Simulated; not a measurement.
# The (001) face of TaRu (slab Ta3Ru4): surface electronic structure, part 2 of 3

Aim: the bands that angle-resolved photoemission would see on the (001) face of TaRu (slab Ta3Ru4), and the vacuum level.

DFT, r2SCAN, plane-wave PAW, default files, scalar-relativistic (the session's first sound run).

So far, work function, upper face (eV): step 3 (relaxing the atoms) 4.23.

### Step 4. Layer-resolved bands, DOS and potential (continued)

Shapes are the site's partial DOS without matrix elements, which overweights lines from ligand s bands. Intensity against emission energy less the core level's binding energy, zero at the Fermi level; read off at these points; values in % of the unpolarised maximum:

| emission energy less the core level's binding energy (eV) | Ru L-beta2 | Ta L-beta5 |
| --- | --- | --- |
| -10.50 | 3.96 | 15.6 |
| -10.00 | 4.64 | 18.0 |
| -9.50 | 5.50 | 21.0 |
| -9.00 | 6.66 | 24.7 |
| -8.50 | 8.25 | 29.4 |
| -8.00 | 10.5 | 35.1 |
| -7.50 | 14.0 | 42.2 |
| -7.00 | 19.3 | 50.7 |
| -6.50 | 27.4 | 60.4 |
| -6.00 | 38.6 | 70.7 |
| -5.50 | 51.4 | 80.8 |
| -5.00 | 64.6 | 89.6 |
| -4.50 | 77.6 | 96.1 |
| -4.00 | 89.5 | 99.5 |
| -3.78 | 93.7 | 100.0 |
| -3.50 | 97.5 | 99.6 |
| -3.00 | 100.0 | 96.3 |
| -2.50 | 98.1 | 90.4 |
| -2.00 | 93.8 | 82.8 |
| -1.50 | 84.1 | 74.3 |
| -1.00 | 67.1 | 65.5 |
| -0.50 | 50.3 | 56.9 |
| 0.00 | 36.8 | 48.8 |
| 0.50 | 25.8 | 41.3 |
| 1.00 | 18.1 | 34.7 |

Window up to 1.2 eV. Shell moments, by row:

| element | shell | occupied states an atom | centre of occupied part (eV) | rms width of occupied part (eV) | centre up to the window's top (eV) | rms width up to the window's top (eV) |
| --- | --- | --- | --- | --- | --- | --- |
| Ru | 5s | 0.7552 | -4.099 | 2.286 | -3.372 | 2.718 |
| Ru | 5p* | 0.1375 | -2.685 | 1.721 | -1.666 | 2.143 |
| Ru | 4d | 7.333 | -3.01 | 1.474 | -2.534 | 1.857 |
| Ta | 6s | 0.8132 | -5.153 | 2.06 | -4.672 | 2.543 |
| Ta | 6p* | 0.192 | -2.924 | 1.668 | -2.119 | 2.124 |
| Ta | 5d | 3.684 | -3.553 | 1.539 | -2.394 | 2.34 |

Shapes are the site's partial DOS without matrix elements, which overweights lines from ligand s bands. Emission peaks, by row:

| line | energy (eV) | height (%) |
| --- | --- | --- |
| Ru L-beta2 | -3 | 100 |
| Ta L-beta5 | -3.75 | 100 |

Recipe: projected DOS times atomic cross section and asymmetry factor (linear light, 54.7° from the polarisation), occupied states only, Fermi edge at 77 K, a Lorentzian width of 0.2 eV growing by 0 eV per eV of binding energy, and a resolution of 0.45 eV. Each atom is damped by exp[−depth/(λ cos θ)], θ = 45° from the normal, λ from the universal curve. The files freeze Ta 4f, so the spectra stop above those lines. Curves are cut 10 eV under the photon energy, above any shell that the free atom's threshold puts out of reach, or at the lower edge of the window: 10.6 eV at 21.2 eV, 10.6 eV at 150 eV, 10.6 eV at 250 eV, 10.6 eV at 1486.7 eV and 10.6 eV at 9251.7 eV. A star in tables and legends marks shells that hold the states left over by the projection (1.4 % of the filled ones), a stand-in for orbitals that the files don't project on. Matrix elements of the solid and inelastic losses aren't modelled, nor non-dipole terms, which matter above 3 keV.

Share of each shell in the spectrum's area (%), by photon energy:

| shell | 21.2 eV | 150 eV | 250 eV | 1486.7 eV | 9251.7 eV |
| --- | --- | --- | --- | --- | --- |
| Ru 5s | 0.0 | 1.8 | 0.9 | 1.4 | 8.6 |
| Ru 4d | 66.8 | 91.2 | 94.9 | 71.7 | 32.4 |
| Ta 6s | 0.0 | 0.8 | 0.5 | 1.0 | 9.1 |
| Ta 5d | 33.0 | 6.0 | 3.6 | 25.7 | 49.0 |

Regions along c: top from 14.6 to 20.8 Å, middle from 9.9 to 14.3 Å.

States with weight above 0.08 nearest the zero at M of the zone, within the window kept, -7.8 to 1.5 eV (levels that the program groups as degenerate share a row):

| E (eV) | weight, total | weight, top | weight, middle |
| --- | --- | --- | --- |
| -1.88 | 2.00 | 0.47 | 0.89 |
| -0.42 | 2.00 | 0.46 | 0.96 |
| 0.06 | 1.00 | 0.25 | 0.41 |
| 0.39 | 1.00 | 0.01 | 0.94 |
| 0.39 | 1.00 | 0.47 | 0.04 |
| 0.41 | 1.00 | 0.01 | 0.94 |
| 0.62 | 1.00 | 0.33 | 0.28 |
| 0.90 | 1.00 | 0.50 | 0.00 |
| 0.90 | 1.00 | 0.50 | 0.00 |
| 1.07 | 1.00 | 0.07 | 0.75 |

States with weight above 0.08 nearest the zero at Γ of the zone, within the window kept, -7.8 to 1.5 eV (levels that the program groups as degenerate share a row):

| E (eV) | weight, total | weight, top | weight, middle |
| --- | --- | --- | --- |
| -1.43 | 2.00 | 0.98 | 0.03 |
| -1.20 | 1.00 | 0.15 | 0.65 |
| -1.04 | 1.00 | 0.29 | 0.40 |
| -0.84 | 1.00 | 0.19 | 0.59 |
| -0.39 | 1.00 | 0.46 | 0.06 |
| -0.32 | 1.00 | 0.49 | 0.01 |
| 0.50 | 1.00 | 0.44 | 0.11 |
| 0.95 | 1.00 | 0.33 | 0.34 |
| 0.96 | 1.00 | 0.17 | 0.55 |
| 1.36 | 2.00 | 0.41 | 1.05 |

States with weight above 0.08 nearest the zero at X of the zone, within the window kept, -7.8 to 1.5 eV (levels that the program groups as degenerate share a row):

| E (eV) | weight, total | weight, top | weight, middle |
| --- | --- | --- | --- |
| -1.73 | 1.00 | 0.16 | 0.60 |
| -1.40 | 1.00 | 0.32 | 0.35 |
| -1.04 | 1.00 | 0.20 | 0.50 |
| -0.76 | 1.00 | 0.22 | 0.55 |
| -0.47 | 1.00 | 0.15 | 0.62 |
| 0.24 | 1.00 | 0.22 | 0.51 |
| 0.44 | 1.00 | 0.29 | 0.35 |
| 0.44 | 1.00 | 0.37 | 0.21 |
| 0.88 | 1.00 | 0.32 | 0.29 |
| 0.94 | 1.00 | 0.25 | 0.44 |

The largest force component on a free atom is 0.068 eV/Å, so the geometry isn't quite at rest for these settings. At the Fermi level the DOS is 7.73 states/eV a cell, and on the broadened curves Ru 4d holds 63 % of the total there.

### Step 5. With spin–orbit coupling

This step: DFT, r2SCAN, plane-wave PAW, default files, with spin-orbit coupling.

Spin–orbit coupling splits and shifts levels of heavy atoms, so the bands are solved again with spinors.

File input.yaml:

```yaml
crystal:
  lattice:
    - [3.053, 0.0, 0.0]
    - [0.0, 3.053, 0.0]
    - [0.0, 0.0, 24.167]
  atoms:
    - { symbol: Ru, position: [1.0, 1.0, 0.6958291358] }
    - { symbol: Ta, position: [0.5, 0.5, 0.6402368503] }
    - { symbol: Ru, position: [1.0, 1.0, 0.570116274] }
    - { symbol: Ta, position: [0.5, 0.5, 0.5] }
    - { symbol: Ru, position: [1.0, 1.0, 0.429883726] }
    - { symbol: Ta, position: [0.5, 0.5, 0.3597631497] }
    - { symbol: Ru, position: [1.0, 1.0, 0.3041708642] }
kpoints:
  mp_grid: { grid: [12, 12, 1] }
  band_path:
    path: [[0.5, 0.5, 0.0], [0.0, 0.0, 0.0], [0.5, 0.0, 0.0], [0.5, 0.5, 0.0]]
    npoints: 20
scf:
  occupations: { method: fermi_dirac, width: 0.05 }
  n_extra_bands: 16
hamiltonian:
  xc: r2scan
  pseudopotentials: { kind: paw_fr }
output:
  forces: true
  write_potential: true
  volumetric_format: []
  fatbands: true
magnetization:
  noncollinear: true
  spin_orbit: true
```

Started as:

```
dft run input.yaml --threads 4 --pin off --max-ram 12288MiB --backend cpu --events-out ev --progress --plain --runs-dir out
```

Elapsed: 7.6 min, on 4 threads of Arm Neoverse V2, shared host; peak memory 3.8 GiB.

This step gave:

* free energy: -53297.9119 eV
* energy at zero smearing: -53297.8793 eV
* smearing term TS: 0.06529 eV
* Fermi energy: 8.184 eV
* work function, upper face: 4.253 eV
* work function, lower face: 4.253 eV

The electronic bands at the labelled points (eV, zero at the Fermi level; # counts the bands kept):

| point | #33 | #34 | #35 | #36 | #39 | #40 | #41 | #42 |
| --- | --- | --- | --- | --- | --- | --- | --- | --- |
| M | 0.39 | 0.39 | 0.40 | 0.40 | 0.90 | 0.90 | 0.90 | 0.90 |
| halfway | -1.56 | -1.56 | -1.48 | -1.48 | 0.72 | 0.72 | 1.05 | 1.05 |
| Γ | -1.20 | -1.20 | -0.97 | -0.97 | -0.39 | -0.39 | -0.32 | -0.32 |
| halfway | -1.36 | -1.36 | -1.27 | -1.27 | 0.07 | 0.07 | 0.31 | 0.31 |
| X | -0.77 | -0.77 | -0.46 | -0.46 | 0.43 | 0.43 | 0.43 | 0.43 |
| halfway | -0.06 | -0.06 | 0.37 | 0.37 | 0.65 | 0.65 | 0.70 | 0.70 |
| M | 0.39 | 0.39 | 0.40 | 0.40 | 0.90 | 0.90 | 0.90 | 0.90 |

Side by side:

| quantity | this run | base run | difference |
| --- | --- | --- | --- |
| work function, upper face (eV) | 4.2531 | 4.2551 | -0.00200 |
| work function, lower face (eV) | 4.2531 | 4.2551 | -0.00200 |

Of the bands kept, 14 cross the Fermi level on this path (spinor bands, one electron each).

### Step 6. Core levels by total-energy differences

This step: DFT, r2SCAN, plane-wave PAW, default files, scalar-relativistic.

System of this step: Ta3Ru4. The cell holds 28 atoms: 16 Ru and 12 Ta. Its edges and angles: a = 6.106 Å, b = 6.106 Å, c = 24.167 Å, α = 90.0°, β = 90.0°, γ = 90.0°. It derives from TaRu. How the cell was made: not stoichiometric; both faces alike. Regions: L1, 4 atoms (4 Ru); L2, 4 atoms (4 Ta); L3, 4 atoms (4 Ru); mid, 4 atoms (4 Ta); rest, 12 atoms (8 Ru and 4 Ta). Vacuum lies along c.

Core levels are what XPS measures. Each chosen atom gets a core hole in a self-consistent pass of its own, in a cell repeated 2×2×1 to part the hole from its images.

File input.yaml:

```yaml
crystal:
  lattice:
    - [6.106, 0.0, 0.0]
    - [0.0, 6.106, 0.0]
    - [0.0, 0.0, 24.167]
  atoms:
    - { symbol: Ru, position: [0.5, 0.5, 0.6958291358] }
    - { symbol: Ru, position: [0.5, 1.0, 0.6958291358] }
    - { symbol: Ru, position: [1.0, 0.5, 0.6958291358] }
    - { symbol: Ru, position: [1.0, 1.0, 0.6958291358] }
    - { symbol: Ta, position: [0.25, 0.25, 0.6402368503] }
    - { symbol: Ta, position: [0.25, 0.75, 0.6402368503] }
    - { symbol: Ta, position: [0.75, 0.25, 0.6402368503] }
    - { symbol: Ta, position: [0.75, 0.75, 0.6402368503] }
[... 16 atom lines left out ...]
    - { symbol: Ru, position: [0.5, 0.5, 0.3041708642] }
    - { symbol: Ru, position: [0.5, 1.0, 0.3041708642] }
    - { symbol: Ru, position: [1.0, 0.5, 0.3041708642] }
    - { symbol: Ru, position: [1.0, 1.0, 0.3041708642] }
kpoints:
  mp_grid: { grid: [6, 6, 1] }
scf:
  occupations: { method: fermi_dirac, width: 0.05 }
  n_extra_bands: 8
hamiltonian:
  xc: r2scan
  pseudopotentials: { kind: paw }
output:
  forces: true
  write_potential: true
  volumetric_format: []
  core_levels:
    shells: { Ru: "3d", Ta: "4f" }
    counted_from: fermi_level
    add_spin: always
```

Run time: 36 min. Hardware: 4 threads; peak memory 7.7 GiB.

The run was cut off at the time limit after its SCF loop had closed; no result of it is taken.

### Step 7. With LDA

This step: DFT, LDA, plane-wave PAW, default files, scalar-relativistic.

System of this step: Ta3Ru4. The cell holds 7 atoms: 4 Ru and 3 Ta. Cell: a = 3.053 Å, b = 3.053 Å, c = 24.167 Å, α = 90.0°, β = 90.0°, γ = 90.0°. It derives from TaRu. How the cell was made: not stoichiometric; both faces alike. Regions: L1, 1 atom (1 Ru); L2, 1 atom (1 Ta); L3, 1 atom (1 Ru); mid, 1 atom (1 Ta); rest, 3 atoms (2 Ru and 1 Ta). Vacuum lies along c.

The run is repeated with LDA on the same cell, to see how much the levels hang on the functional.

File input.yaml:

```yaml
crystal:
  lattice:
    - [3.053, 0.0, 0.0]
    - [0.0, 3.053, 0.0]
    - [0.0, 0.0, 24.167]
  atoms:
    - { symbol: Ru, position: [1.0, 1.0, 0.6958291358] }
    - { symbol: Ta, position: [0.5, 0.5, 0.6402368503] }
    - { symbol: Ru, position: [1.0, 1.0, 0.570116274] }
    - { symbol: Ta, position: [0.5, 0.5, 0.5] }
    - { symbol: Ru, position: [1.0, 1.0, 0.429883726] }
    - { symbol: Ta, position: [0.5, 0.5, 0.3597631497] }
    - { symbol: Ru, position: [1.0, 1.0, 0.3041708642] }
kpoints:
  mp_grid: { grid: [12, 12, 1] }
scf:
  occupations: { method: fermi_dirac, width: 0.05 }
  n_extra_bands: 8
hamiltonian:
  xc: lda
  pseudopotentials: { kind: paw }
output:
  forces: true
  write_potential: true
  volumetric_format: []
  eigenstates:
    kpoints:
      - [0.5, 0.5, 0.0]
      - [0.475, 0.475, 0.0]
      - [0.45, 0.45, 0.0]
      - [0.425, 0.425, 0.0]
      - [0.4, 0.4, 0.0]
      - [0.375, 0.375, 0.0]
      # [... 40 more points ...]
      - [0.5, 0.42857143, 0.0]
      - [0.5, 0.46428571, 0.0]
    e_range: [-8.0, 4.0]
    unfold:
      supercell_matrix: [[1, 0, 0], [0, 1, 0], [0, 0, 1]]
      layers:
        axis: 3
        edges: [0.138656, 0.394824, 0.409347, 0.590653, 0.605176, 0.861344]
```

Elapsed: 12 s, on 4 threads; peak memory 0.77 GiB.

Numbers from this step:

| Property | Result |
| --- | --- |
| free energy | -52079.7620 eV |
| energy at zero smearing | -52079.7266 eV |
| smearing term TS | 0.07077 eV |
| Fermi energy | 7.789 eV |
| work function, upper face | 4.725 eV |
| work function, lower face | 4.725 eV |

A(k,E), total over k along the path and E. Zero: Fermi level.

Values in eV⁻¹, 12 rows by 16 columns, each cell a mean:
```
 1.9  3.2  4.6  5.3  4.9  3.5  3.9  2.8  2.6  3.6  3.2  3.6  5.7  4.1  3.7  2.0
 7.0  3.7  2.0  2.1  3.1  3.3  2.9  3.4  4.1  2.9  3.0  4.8  4.8  5.8  4.7  6.7
 3.4  4.2  1.4  1.1  1.5  2.9  3.3  3.1  2.6  2.4  3.4  2.4  2.6  1.7  2.7  3.5
 0.7  2.1  4.2  3.1  4.0  6.9  8.3  7.4  4.6  3.9  3.7  3.8  3.6  3.1  3.1  0.8
 2.4  2.8  2.0  3.1  4.8  4.3  5.5  5.4  5.7  6.5  5.5  4.2  3.3  3.5  2.7  2.4
 4.3  5.6  7.3  4.7  4.7  3.8  1.6  2.6  5.3  5.6  4.5  4.8  3.6  4.5  4.1  4.2
 4.7  4.7  7.2 10.0  4.5  1.8  1.4  1.7  1.9  2.6  4.9  5.9  7.6  6.4  5.3  4.7
 4.6  4.4  3.9  3.9  4.1  3.5  3.6  3.4  3.3  3.6  2.7  1.9  2.1  3.2  4.7  4.7
 2.7  3.1  2.6  2.1  3.4  3.6  2.1  2.8  3.8  2.7  2.3  2.7  4.3  5.1  3.5  2.7
 2.3  1.5  1.0  1.4  1.1  2.5  4.0  3.3  1.6  2.3  3.6  3.3  1.6  0.3  1.3  2.3
 0.1  0.1  0.1  0.5  1.3  0.7  0.4  0.4  1.2  1.4  0.3  0.2  0.1  0.1  0.1  0.1
 0.1  0.0  0.0  0.1  0.8  1.1  1.2  1.1  1.1  0.2  0.1  0.1  0.1  0.0  0.0  0.1
```
Columns: k along the path (Å⁻¹) from 0 to 3.51; rows upwards: E (eV) from -7.7 to 1.61.

Peaks of A(k,E) at the labelled points: for each region the eleven nearest the zero at most, each over 6 % of that point's highest, and the highest may be left out; weight and spread sum the levels within three half widths or 0.3 eV, so near peaks share levels. Peaks of the spectral function, the first 40 of 87 rows:

| point | weight on | E (eV) | A (1/eV) | weight near the peak | rms spread of levels (eV) |
| --- | --- | --- | --- | --- | --- |
| M | total | -3.02 | 9.379 | 5 | 0.18 |
| M | total | -2.74 | 8.853 | 4 | 0.132 |
| M | total | -1.66 | 8.148 | 2 | 0 |
| M | total | -0.24 | 8.647 | 3 | 0.125 |
| M | total | 0.04 | 5.68 | 5 | 0.247 |
| M | total | 0.32 | 12.39 | 5 | 0.174 |
| M | total | 0.58 | 6.27 | 6 | 0.221 |
| M | total | 0.82 | 9.64 | 4 | 0.143 |
| M | top | -3.02 | 3.779 | 2.032 | 0.177 |
| M | top | -2.74 | 3.762 | 1.683 | 0.132 |
| M | top | -1.66 | 2.052 | 0.5 | 0 |
| M | top | -0.24 | 2.037 | 0.725 | 0.127 |
| M | top | 0.04 | 1.362 | 0.736 | 0.138 |
| M | top | 0.36 | 2.282 | 0.815 | 0.112 |
| M | top | 0.58 | 1.997 | 1.812 | 0.202 |
| M | top | 0.82 | 4.263 | 1.403 | 0.113 |
| M | middle | -3.02 | 1.574 | 0.832 | 0.187 |
| M | middle | -2.76 | 1.16 | 0.546 | 0.131 |
| M | middle | -1.66 | 3.382 | 0.835 | 0 |
| M | middle | -0.24 | 4.057 | 1.348 | 0.122 |
| M | middle | 0.04 | 2.549 | 3.229 | 0.246 |
| M | middle | 0.32 | 7.895 | 2.614 | 0.141 |
| M | middle | 0.56 | 2.012 | 2.212 | 0.09 |
| M | middle | 0.98 | 3.179 | 0.752 | 0.014 |
| Γ | total | -3.68 | 4.386 | 1 | 0 |
| Γ | total | -2.22 | 8.969 | 4 | 0.125 |
| Γ | total | -1.98 | 9.238 | 4 | 0.125 |
| Γ | total | -1.22 | 19.82 | 6 | 0.079 |
| Γ | total | -0.86 | 5.844 | 2 | 0.11 |
| Γ | total | -0.64 | 5.792 | 4 | 0.193 |
| Γ | total | -0.4 | 7.821 | 3 | 0.116 |
| Γ | total | 0.4 | 4.49 | 1 | 0 |
| Γ | total | 0.88 | 6.54 | 2 | 0.045 |
| Γ | total | 1.32 | 8.535 | 2 | 0 |
| Γ | total | 1.64 | 4.608 | 1 | 0 |
| Γ | top | -3.68 | 0.8 | 0.165 | 0 |
| Γ | top | -2.22 | 0.63 | 0.282 | 0.123 |
| Γ | top | -1.98 | 0.888 | 0.282 | 0.123 |
| Γ | top | -1.22 | 8.416 | 2.447 | 0.07 |
| Γ | top | -0.86 | 1.767 | 0.467 | 0.107 |

From the Fermi level. The planar mean, electrostatic potential by z:

| z (Å) | planar mean, electrostatic potential (eV) |
| --- | --- |
| 0.0 | 4.72 |
| 0.5 | 4.73 |
| 1.0 | 4.73 |
| 1.5 | 4.72 |
| 2.0 | 4.72 |
| 2.5 | 4.72 |
| 3.0 | 4.72 |
| 3.5 | 4.72 |
| 4.0 | 4.71 |
| 4.5 | 4.68 |
| 5.0 | 4.59 |
| 5.5 | 4.28 |
| 6.0 | 3.24 |
| 6.5 | -0.772 |
| 7.0 | -13.3 |
| 7.5 | -18.8 |
| 8.0 | -13.6 |
| 8.5 | -16.1 |
| 9.0 | -14.1 |
| 9.5 | -7.46 |
| 10.0 | -13.9 |
| 10.5 | -18.3 |
| 11.0 | -9.23 |
| 11.5 | -9.31 |
| 12.0 | -16.2 |
| 12.5 | -12.1 |
| 13.0 | -7.23 |
| 13.5 | -16.0 |
| 14.0 | -17.0 |
| 14.5 | -7.94 |
| 15.0 | -11.4 |
| 15.5 | -16.9 |
| 16.0 | -13.3 |
| 16.5 | -17.2 |
| 17.0 | -17.0 |
| 17.5 | -4.21 |
| 18.0 | 2.48 |
| 18.5 | 4.06 |
| 19.0 | 4.52 |
| 19.5 | 4.66 |
| 20.0 | 4.71 |
| 20.5 | 4.72 |
| 21.0 | 4.72 |
| 21.5 | 4.72 |
| 22.0 | 4.72 |
| 22.5 | 4.73 |
| 23.0 | 4.72 |
| 23.5 | 4.73 |
| 24.0 | 4.73 |

Levels are drawn here with a half width of 0.08 eV, so heights of A(k,E) don't compare between steps with other widths.

The two runs compared:

| quantity | this run | base run | difference |
| --- | --- | --- | --- |
| work function, upper face (eV) | 4.725 | 4.2551 | 0.470 |
| work function, lower face (eV) | 4.725 | 4.2551 | 0.470 |

The two runs differ clearly in the work function, upper face: 4.72 eV against 4.26 eV.

(Part 2 of 3 ends here.)

[Logs are printed without paths, hosts, clocks, repeated set-up lines and the standing remarks that a program may print on its own settings, such as how far it seeks lower states.]

[Hosts, paths, dates, database ids (printed as entryN), source tags and the programs' standing remarks are cut or masked in the printed files.]

[Maps of the electrostatic potential energy from the program leave out the sawtooth potential of an applied field or a dipole correction, so their vacuum need not be flat; work functions include it.]
